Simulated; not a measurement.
Records of electronic-structure calculations.

### ThH2 (I4/mmm): phonons and vibrational spectra

It takes space group I4/mmm (No. 139, tetragonal). Conventional cell: a = 4.098 Å, b = 4.098 Å, c = 5.036 Å, α = 90.00°, β = 90.00°, γ = 90.00°. Nearest to Th lie 8 H at 2.40 Å. Nearest to H lie 4 Th at 2.40 Å. Farther neighbours are not listed.

- method: DFT PBEsol, scalar-relativistic, plane waves, PAW
- program: unnamed code
- settings of one run: cutoff 420 eV, 16×16×16 k-mesh, 4×4×4 q-mesh, Methfessel-Paxton occupations, smearing width 0.2 eV
- cost: 4 runs, 21 min in all on 4 threads of Intel Xeon Platinum 8259CL at 2.50GHz (Skylake/Cascade Lake), shared host (the runs of this entry)
- notes: The program’s warnings: eigensolver not converged and phonon interpolation lacks quadrupole term. The volume was held at that of the database entry and not relaxed, so the modes belong to a cell under -6.01 GPa at this level. With no gap, or one that is small against the smearing, the frequencies hang on the k mesh and the smearing, most of all near Kohn anomalies. Spin-orbit coupling is left out, which can matter for the heavy elements here. A phonon run warned that its eigensolver left some bands unconverged in a pass. These are harmonic frequencies at zero temperature: anharmonic shifts, linewidths and thermal expansion are left out.
- space group after relaxation (within 0.01 Å): I4/mmm
- volume per atom: 14.1 Å³
- electronic character: no gap on this mesh
- highest optical mode at the zone centre (no LO-TO term): 971 cm⁻¹
- lowest optical zone-centre mode: 869 cm⁻¹
- lowest mode on the q mesh (acoustic modes at Γ apart): 32.0 cm⁻¹
- highest frequency on the path or at a solved wavevector: 1004 cm⁻¹
- zero-point energy per atom: 118 meV
- heat capacity at 300 K: 12.3 J/(mol atoms K)
- vibrational entropy at 300 K: 18.0 J/(mol atoms K)
- Debye temperature (second moment): 1386 K
- imaginary modes on the 4×4×4 q mesh: none

The structure is a minimum as far as tested: no mode is imaginary at the 13 irreducible wavevectors of the 4×4×4 mesh, and the softest away from the acoustic zeros lies at 32 cm⁻¹. The optical modes at Γ span 869 to 971 cm⁻¹.

[Hosts, paths, dates, database ids (printed as entryN), source tags and the programs' standing remarks are cut or masked in the printed files.]
